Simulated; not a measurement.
# Calculated records

```
! title: MgNi3C (Pm-3m): phonons and vibrational spectra
! method: DFT PBEsol, scalar-relativistic, plane waves, PAW; PAW set soft_1
! program: unnamed code
! settings of one run: cutoff 420 eV, 12×12×12 k-mesh, 2×2×2 q-mesh, Methfessel-Paxton occupations, smearing width 0.2 eV, PAW set soft 1
! cost: 2 runs, 9.3 min in all on 4 threads of Arm Neoverse V2, shared host (the runs of this entry)
! notes: This run has no spin polarisation, although Ni can carry a moment. The program’s warnings: vibrations at or below zero. With no gap, or one that is small against the smearing, the frequencies hang on the k mesh and the smearing, most of all near Kohn anomalies. The phonon runs are without spin polarisation, although Ni often carries a moment. The PAW files were made for PBE and serve the other functionals too. The q mesh stands for a supercell only 7.5 Å across, so branches between the solved wavevectors are rough. These are harmonic frequencies at zero temperature: anharmonic shifts, linewidths and thermal expansion are left out.
! space group (within 0.01 Å): Pm-3m
! volume per atom: 10.7 Å³
! electronic character: no gap on this mesh
! highest optical mode at the zone centre (no LO-TO term): 599 cm⁻¹
! lowest optical zone-centre mode: 139 cm⁻¹
! lowest mode on the q mesh (acoustic modes at Γ apart): 20.1 cm⁻¹
! highest frequency on the path or at a solved wavevector: 702 cm⁻¹
! imaginary modes on the 2×2×2 q mesh: none
CELL_PARAMETERS angstrom
3.77193 0.00000 0.00000
0.00000 3.77193 0.00000
0.00000 0.00000 3.77193
ATOMIC_POSITIONS crystal
Mg 0.00000 0.00000 0.00000
Ni 0.00000 0.50000 0.50000
Ni 0.50000 0.00000 0.50000
Ni 0.50000 0.50000 0.00000
C 0.50000 0.50000 0.50000
```

[Logs are printed without paths, hosts, clocks, repeated set-up lines and the standing remarks that a program may print on its own settings, such as how far it seeks lower states.]

[Hosts, paths, dates, database ids (printed as entryN), source tags and the programs' standing remarks are cut or masked in the printed files.]
